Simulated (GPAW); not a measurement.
Two runs for the B K edge of atom 1 in LiB (P6_3/mmc). Run A: GPAW, LDA, excited-electron core hole (neutral cell), 24-atom cell with 6.9 Å between holes, 4×4×4 k points, dipole transitions, Gaussian full width 0.9 eV up to 4 eV, rising linearly to 3.5 eV at 25 eV. Run B differs in one choice.

Energy from the lowest empty level; intensity scaled to a mean of 1 over the first 20 eV:

```tsv
E (eV)	A	B
-2.0	0.00	0.00
-1.4	0.00	0.00
-0.8	0.01	0.01
-0.2	0.24	0.12
0.4	0.71	0.29
1.0	0.82	0.72
1.6	0.68	1.07
2.2	0.79	0.70
2.8	0.93	0.96
3.4	1.13	1.65
4.0	1.68	1.86
4.6	1.92	1.80
5.2	1.64	1.43
5.8	1.45	1.34
6.4	1.31	1.34
7.0	1.40	1.51
7.6	1.59	1.53
8.2	1.49	1.15
8.8	1.09	0.80
9.4	0.74	0.78
10.0	0.65	0.90
10.6	0.78	0.89
11.2	0.95	0.84
11.8	0.99	0.86
12.4	0.91	0.86
13.0	0.80	0.76
13.6	0.68	0.60
14.2	0.56	0.50
14.8	0.49	0.50
15.4	0.51	0.56
16.0	0.59	0.65
16.6	0.71	0.77
17.2	0.85	0.91
17.8	0.97	1.04
18.4	1.06	1.13
19.0	1.10	1.18
19.6	1.12	1.19
20.2	1.11	1.14
20.8	1.08	1.05
21.4	1.03	0.93
22.0	0.95	0.81
22.6	0.89	0.73
23.2	0.85	0.72
23.8	0.85	0.75
24.4	0.88	0.82
25.0	0.90	0.88
25.6	0.90	0.92
26.2	0.86	0.92
26.8	0.80	0.86
27.4	0.73	0.77
28.0	0.66	0.65
28.6	0.60	0.55
29.2	0.54	0.48
29.8	0.50	0.45
30.4	0.47	0.44
```

Q: What was changed?
a) the plane-wave cutoff
b) the volume of the cell
c) the broadening
d) the size of the supercell

(d): run B changes the supercell atoms from 24 to 8, and the k mesh follows the cell. Against the first run the r.m.s. difference is 16 %. The highest intensity below 16 eV goes from 4.5 eV (1.94) to 4.3 eV (1.93). Other settings could leave a like mark; this is the one that was changed.

Run times and hardware (GPAW, LDA, LiB, cutoff 500 eV), all on 4 MPI ranks of Arm Neoverse V2, shared host:

| run | atoms | k-mesh | spectrum's k-mesh | empty bands | core hole | wall time |
| --- | --- | --- | --- | --- | --- | --- |
| SCF | 4 | 7×7×8 | – | – | – | 8.2 s |
| core-level spectrum | 24 | 3×3×3 | 4×4×4 | 156 | XCH | 5.3 min |
| core-level spectrum (altered settings) | 8 | 5×5×3 | 6×6×4 | 54 | XCH | 15 s |

[Banner, clock and machine lines of the logs are left out without a mark of their own.]

[Logs are printed without paths, hosts, clocks, repeated set-up lines and the standing remarks that a program may print on its own settings, such as how far it seeks lower states.]

[Hosts, paths, dates, database ids (printed as entryN), source tags and the programs' standing remarks are cut or masked in the printed files.]

[Lists of maxima count a maximum above −3 eV only where it reaches 4 % of the highest in the window and stands out from its surroundings by 2 % of it (1.5 % where it reaches 55 %); shoulders and weaker maxima are passed over, and of the rest the first, up to two pre-edge ones and the few strongest are named.]
